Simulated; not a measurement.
# Preparing Sr2MgMoO6 (I4/m) as a host crystal, part 3 of 4

Before any defect goes in: Sr2MgMoO6 (I4/m) at rest, and how it screens a charge.

Plane-wave PAW DFT, LDA; relaxation of the host's cell and atoms; PAW set soft_1 (the session's first sound run).

So far. Step 3 (Dielectric tensors of the host): The principal values of the electronic dielectric tensor are 4.87, 4.87 and 4.93. The principal values of the static dielectric tensor are 19.23, 22.91 and 22.91.

## (6) Defect free supercell relaxed from its symmetric sites

This cell, the one that will hold the defects, is built from the relaxed host. Its coarser k-points can move the atoms a little, so it is relaxed from the symmetric sites, as the reference for the test of stability.

This step: plane-wave PAW DFT, LDA; relaxation of the defect-free supercell from its symmetric sites; PAW set soft_1.

Contents of pristine.symmetric/input.yaml:

```yaml
crystal:
  lattice:
    - [5.4676597866, 5.4676597866, 0.0]
    - [-5.4676597866, 5.4676597866, 0.0]
    - [0.0, 0.0, 7.8700511741]
  atoms:
    - { symbol: Sr, position: [0.25, 0.25, 0.25] }
    - { symbol: Sr, position: [0.25, 0.75, 0.75] }
    - { symbol: Sr, position: [0.75, 0.25, 0.75] }
    - { symbol: Sr, position: [0.75, 0.75, 0.25] }
    - { symbol: Sr, position: [0.25, 0.25, 0.75] }
    - { symbol: Sr, position: [0.25, 0.75, 0.25] }
    - { symbol: Sr, position: [0.75, 0.25, 0.25] }
    - { symbol: Sr, position: [0.75, 0.75, 0.75] }
    - { symbol: Mg, position: [0.0, 0.0, 0.5] }
    - { symbol: Mg, position: [0.0, 0.5, 0.0] }
    - { symbol: Mg, position: [0.5, 0.0, 0.0] }
    - { symbol: Mg, position: [0.5, 0.5, 0.5] }
    - { symbol: Mo, position: [0.0, 0.0, 0.0] }
    - { symbol: Mo, position: [0.0, 0.5, 0.5] }
    - { symbol: Mo, position: [0.5, 0.0, 0.5] }
    - { symbol: Mo, position: [0.5, 0.5, 0.0] }
    - { symbol: O, position: [0.0, 0.0, 0.757886136] }
    - { symbol: O, position: [0.0, 0.5, 0.257886136] }
    - { symbol: O, position: [0.5, 0.0, 0.257886136] }
    - { symbol: O, position: [0.5, 0.5, 0.757886136] }
    - { symbol: O, position: [0.0, 0.0, 0.242113864] }
    - { symbol: O, position: [0.0, 0.5, 0.742113864] }
    - { symbol: O, position: [0.5, 0.0, 0.742113864] }
    - { symbol: O, position: [0.5, 0.5, 0.242113864] }
    - { symbol: O, position: [0.2581829296, 0.0419948362, 0.5] }
    - { symbol: O, position: [0.2581829296, 0.5419948362, 0.0] }
    - { symbol: O, position: [0.7581829296, 0.0419948362, 0.0] }
    - { symbol: O, position: [0.7581829296, 0.5419948362, 0.5] }
    - { symbol: O, position: [0.2418170704, 0.4580051638, 0.5] }
    - { symbol: O, position: [0.2418170704, 0.9580051638, 0.0] }
    - { symbol: O, position: [0.7418170704, 0.4580051638, 0.0] }
    - { symbol: O, position: [0.7418170704, 0.9580051638, 0.5] }
    - { symbol: O, position: [0.4580051638, 0.2581829296, 0.0] }
    - { symbol: O, position: [0.4580051638, 0.7581829296, 0.5] }
    - { symbol: O, position: [0.9580051638, 0.2581829296, 0.5] }
    - { symbol: O, position: [0.9580051638, 0.7581829296, 0.0] }
    - { symbol: O, position: [0.0419948362, 0.2418170704, 0.0] }
    - { symbol: O, position: [0.0419948362, 0.7418170704, 0.5] }
    - { symbol: O, position: [0.5419948362, 0.2418170704, 0.5] }
    - { symbol: O, position: [0.5419948362, 0.7418170704, 0.0] }
basis:
  ecutwfc: 420
  xc_grid: 2
hamiltonian:
  xc: lda
  pseudopotentials: { kind: paw, paw: { folder: soft_1 }, xc_functional: pbe }
kpoints:
  mp_grid: { grid: [1, 1, 1] }
scf:
  occupations: { method: fermi_dirac, width: 0.01 }
  max_iter: 80
output:
  forces: true
relax:
  f_tol: 0.01
  max_steps: 60
  escape_saddle: false
checkpoint:
  write: "../pristine.symmetric.run"
  compress: false
  write_wavefunctions: false
  write_every: 100000
```

Command:

```console
$ dft run input.yaml --threads 4 --pin off --max-ram 15073MiB --backend cpu --events-out ev --progress --plain --runs-dir out
```

Numbers of over 12 decimals in the logs are rounded to 6 here.

What it wrote:

```text
[...]
Crystal: 40 atoms, lattice volume = 470.555 Å³
Basis set: ecut = 420 eV, 9167 PW (Γ), exchange–correlation on 108×108×108 points (8 copies of the dense FFT grid, shifted against one another)
Bands: 200, of which v1, the nominal top of the filled ones, is band 160 counted from 1 (159 counted from 0)
Symmetry: 32 space group operations
[...]
k-points: 1
[...]
SCF iter   1: F=—  HF=-67937.785231 eV  |F-HF|=—  |Δ(HF+E_count)|=         —  Δρ=1.04e-1  dr2=1.07e2  ethr=3.10e-3  ⟨swp⟩=8.0  Hψ=1069  notcnv=0  defer=16
[...]
SCF iter   9: F=-67908.700355 eV  HF=-67908.700355 eV  |F-HF|=1.01e-8  |Δ(HF+E_count)|=   2.69e-6  Δρ=2.23e-6  dr2=1.83e-8  ethr=7.81e-10  ⟨swp⟩=4.0  Hψ=731  notcnv=0
SCF 1 converged in 9 iterations: F = -67908.700355 eV  dr2 = 1.83e-8
[...]
relax step   1: F+E_penalty+E_count = -67908.70035502 eV  Δ(F+E_penalty+E_count) = +0.000e0 eV  max|allowed force component| = 1.295e-1 eV/Å  Δτ_max = 0.0000 Å  (9 SCF iters, dr2 threshold 2.50e-6 eV, accepted)
[...]
relax step   2: F+E_penalty+E_count = -67908.72571717 eV  Δ(F+E_penalty+E_count) = -2.536e-2 eV  max|allowed force component| = 7.965e-2 eV/Å  Δτ_max = 0.0166 Å  (6 SCF iters, dr2 threshold 1.05e-6 eV, accepted)
relax step   3: F+E_penalty+E_count = -67908.74043055 eV  Δ(F+E_penalty+E_count) = -1.471e-2 eV  max|allowed force component| = 2.725e-2 eV/Å  Δτ_max = 0.0291 Å  (6 SCF iters, dr2 threshold 3.97e-7 eV, accepted)
relax step   4: F+E_penalty+E_count = -67908.74062190 eV  Δ(F+E_penalty+E_count) = -1.914e-4 eV  max|allowed force component| = 3.225e-2 eV/Å  Δτ_max = 0.0043 Å  (6 SCF iters, accepted)
relax step   5: F+E_penalty+E_count = -67908.74093719 eV  Δ(F+E_penalty+E_count) = -3.153e-4 eV  max|allowed force component| = 1.336e-4 eV/Å  Δτ_max = 0.0009 Å  (6 SCF iters, dr2 threshold 1.22e-7 eV, accepted)
[...]
SCF iter   6: F=-67908.740937 eV  HF=-67908.740937 eV  |F-HF|=0.00e0  |Δ(HF+E_count)|=  1.46e-11  Δρ=1.78e-10  dr2=9.29e-17  ethr=1.00e-12  ⟨swp⟩=1.0  Hψ=370  notcnv=0
SCF 6 converged in 6 iterations: F = -67908.740937 eV  dr2 = 9.29e-17
relax step   6: F+E_penalty+E_count = -67908.74093719 eV  Δ(F+E_penalty+E_count) = +1.455e-11 eV  max|allowed force component| = 1.335e-4 eV/Å  Δτ_max = 0.0000 Å  (6 SCF iters, accepted)
SCF converged after 6 iterations
Free energy (F): -67908.740937 eV
[...]
Internal energy: -67908.740937 eV  (E = F + TS)
E sigma→0 (E₀):  -67908.740937 eV
Fermi energy:    10.519920 eV
[...]
--- Forces (eV/Å), atoms counted from 1 ---
  atom   1  Sr     0.00000000     0.00000000     0.00000000
  atom   2  Sr     0.00000000     0.00000000     0.00000000
  atom   3  Sr     0.00000000     0.00000000     0.00000000
  atom   4  Sr     0.00000000     0.00000000     0.00000000
  atom   5  Sr     0.00000000     0.00000000     0.00000000
  atom   6  Sr     0.00000000     0.00000000     0.00000000
  atom   7  Sr    -0.00000000     0.00000000    -0.00000000
  atom   8  Sr    -0.00000000     0.00000000     0.00000000
  atom   9  Mg     0.00000000    -0.00000000     0.00000000
  atom  10  Mg     0.00000000    -0.00000000     0.00000000
  atom  11  Mg     0.00000000    -0.00000000     0.00000000
  atom  12  Mg     0.00000000    -0.00000000     0.00000000
  atom  13  Mo     0.00000000     0.00000000     0.00000000
  atom  14  Mo     0.00000000     0.00000000    -0.00000000
  atom  15  Mo     0.00000000     0.00000000    -0.00000000
  atom  16  Mo     0.00000000     0.00000000     0.00000000
  atom  17  O      0.00000000    -0.00000000     0.00010937
  atom  18  O      0.00000000    -0.00000000     0.00010937
  atom  19  O      0.00000000    -0.00000000     0.00010937
  atom  20  O      0.00000000    -0.00000000     0.00010937
  atom  21  O      0.00000000    -0.00000000    -0.00010937
  atom  22  O      0.00000000    -0.00000000    -0.00010937
  atom  23  O      0.00000000    -0.00000000    -0.00010937
  atom  24  O      0.00000000    -0.00000000    -0.00010937
  atom  25  O     -0.00013353    -0.00008837    -0.00000000
  atom  26  O     -0.00013353    -0.00008837     0.00000000
  atom  27  O     -0.00013353    -0.00008837     0.00000000
  atom  28  O     -0.00013353    -0.00008837    -0.00000000
  atom  29  O      0.00013353     0.00008837    -0.00000000
  atom  30  O      0.00013353     0.00008837     0.00000000
  atom  31  O      0.00013353     0.00008837     0.00000000
  atom  32  O      0.00013353     0.00008837    -0.00000000
  atom  33  O      0.00008837    -0.00013353     0.00000000
  atom  34  O      0.00008837    -0.00013353    -0.00000000
  atom  35  O      0.00008837    -0.00013353    -0.00000000
  atom  36  O      0.00008837    -0.00013353     0.00000000
  atom  37  O     -0.00008837     0.00013353     0.00000000
  atom  38  O     -0.00008837     0.00013353    -0.00000000
  atom  39  O     -0.00008837     0.00013353    -0.00000000
  atom  40  O     -0.00008837     0.00013353     0.00000000
  max |Σ_I F_I| component: 3.39e-19 eV/Å
--- Relaxed structure (6 steps of the walk, 6 accepted, 0 SCFs on fresh bases) ---
  F+E_penalty+E_count = -67908.74093719 eV   max|allowed force component| = 1.335e-4 eV/Å
  atoms:
    - { symbol: Sr, position: [0.25, 0.25, 0.25] }
    - { symbol: Sr, position: [0.250000, 0.75, 0.750000] }
    - { symbol: Sr, position: [0.75, 0.250000, 0.750000] }
    - { symbol: Sr, position: [0.75, 0.75, 0.25] }
    - { symbol: Sr, position: [0.25, 0.25, 0.750000] }
    - { symbol: Sr, position: [0.250000, 0.75, 0.25] }
    - { symbol: Sr, position: [0.75, 0.250000, 0.25] }
    - { symbol: Sr, position: [0.75, 0.75, 0.750000] }
    - { symbol: Mg, position: [1.1525817943202305e-19, -1.8267801772344297e-19, 0.5] }
    - { symbol: Mg, position: [0.0, 0.5, 0] }
    - { symbol: Mg, position: [0.5, 0.0, 0] }
    - { symbol: Mg, position: [0.5, 0.5, 0.5] }
    - { symbol: Mo, position: [1.15258179432023e-19, -1.8267801772344297e-19, 0] }
    - { symbol: Mo, position: [0.0, 0.5, 0.5] }
    - { symbol: Mo, position: [0.5, 0.0, 0.5] }
    - { symbol: Mo, position: [0.5, 0.5, 0] }
    - { symbol: O, position: [1.1525817943202305e-19, -1.8267801772344297e-19, 0.758003] }
    - { symbol: O, position: [0.0, 0.5, 0.258003] }
    - { symbol: O, position: [0.5, 0.0, 0.258003] }
    - { symbol: O, position: [0.5, 0.5, 0.758003] }
    - { symbol: O, position: [1.1525817943202305e-19, -1.8267801772344297e-19, 0.241997] }
    - { symbol: O, position: [0.0, 0.5, 0.741997] }
    - { symbol: O, position: [0.5, 0.0, 0.741997] }
    - { symbol: O, position: [0.5, 0.5, 0.241997] }
    - { symbol: O, position: [0.259035, 0.047360, 0.5] }
    - { symbol: O, position: [0.259035, 0.547360, 0] }
    - { symbol: O, position: [0.759035, 0.047360, 0] }
    - { symbol: O, position: [0.759035, 0.547360, 0.5] }
    - { symbol: O, position: [0.240965, 0.452640, 0.5] }
    - { symbol: O, position: [0.240965, 0.952640, 0] }
    - { symbol: O, position: [0.740965, 0.452640, 0] }
    - { symbol: O, position: [0.740965, 0.952640, 0.5] }
    - { symbol: O, position: [0.452640, 0.259035, 0] }
    - { symbol: O, position: [0.452640, 0.759035, 0.5] }
    - { symbol: O, position: [0.952640, 0.259035, 0.5] }
    - { symbol: O, position: [0.952640, 0.759035, 0] }
    - { symbol: O, position: [0.047360, 0.240965, 0] }
    - { symbol: O, position: [0.047360, 0.740965, 0.5] }
    - { symbol: O, position: [0.547360, 0.240965, 0.5] }
    - { symbol: O, position: [0.547360, 0.740965, 0] }
```

Wall time 9 s (4 threads of Arm Neoverse V2, shared host); peak memory 0.59 GiB; 32 s of CPU time.

The steps of the relaxation:

```
step  energy less that of the first step (eV)  largest force component (eV/Å)
   1                                   0.0000                          0.1295
   2                                  -0.0254                          0.0797
   3                                  -0.0401                          0.0273
   4                                  -0.0403                          0.0323
   5                                  -0.0406                          0.0001
   6                                  -0.0406                          0.0001
```

The run keeps the 32 symmetry operations that it works with, so distortions that break them were not tested.

The atoms that moved most (Å):

```
atom      dx      dy     dz  length
 O32   0.025  -0.034  0.000   0.042
 O29   0.025  -0.034  0.000   0.042
 O36  -0.034  -0.025  0.000   0.042
 O25  -0.025   0.034  0.000   0.042
 O37   0.034   0.025  0.000   0.042
 O38   0.034   0.025  0.000   0.042
 O33  -0.034  -0.025  0.000   0.042
 O35  -0.034  -0.025  0.000   0.042
```

The relaxed structure:

```xyz
40
Lattice="5.4677 5.4677 0.0000 -5.4677 5.4677 0.0000 0.0000 0.0000 7.8701" Properties=species:S:1:pos:R:3 pbc="T T T"
Sr    0.0000    2.7338    1.9675
Sr   -2.7338    5.4677    5.9025
Sr    2.7338    5.4677    5.9025
Sr    0.0000    8.2015    1.9675
Sr    0.0000    2.7338    5.9025
Sr   -2.7338    5.4677    1.9675
Sr    2.7338    5.4677    1.9675
Sr    0.0000    8.2015    5.9025
Mg    0.0000    0.0000    3.9350
Mg   -2.7338    2.7338    0.0000
Mg    2.7338    2.7338    0.0000
Mg    0.0000    5.4677    3.9350
Mo    0.0000    0.0000    0.0000
Mo   -2.7338    2.7338    3.9350
Mo    2.7338    2.7338    3.9350
Mo    0.0000    5.4677    0.0000
O     0.0000    0.0000    5.9655
O    -2.7338    2.7338    2.0305
O     2.7338    2.7338    2.0305
O     0.0000    5.4677    5.9655
O     0.0000    0.0000    1.9045
O    -2.7338    2.7338    5.8396
O     2.7338    2.7338    5.8396
O     0.0000    5.4677    1.9045
O     1.1574    1.6753    3.9350
O    -1.5765    4.4091    0.0000
O     3.8912    4.4091    0.0000
O     1.1574    7.1429    3.9350
O    -1.1574    3.7924    3.9350
O    -3.8912    6.5262    0.0000
O     1.5765    6.5262    0.0000
O    -1.1574    9.2601    3.9350
O     1.0586    3.8912    0.0000
O    -1.6753    6.6250    3.9350
O     3.7924    6.6250    3.9350
O     1.0586    9.3589    0.0000
O    -1.0586    1.5765    0.0000
O    -3.7924    4.3103    3.9350
O     1.6753    4.3103    3.9350
O    -1.0586    7.0441    0.0000
```

The relaxation ends 1.0 meV an atom lower, with a largest force component of 1.3e-4 eV/Å.

[end of part 3 of 4]

[Logs are printed without paths, hosts, clocks, repeated set-up lines and the standing remarks that a program may print on its own settings, such as how far it seeks lower states.]

[Hosts, paths, dates, database ids (printed as entryN), source tags and the programs' standing remarks are cut or masked in the printed files.]

[Runs of the host that timed out are not shown.]

[For some hosts the program warned that the k-mesh of the response run may be too coarse for force constants and the static dielectric constant; such warnings are not always shown.]
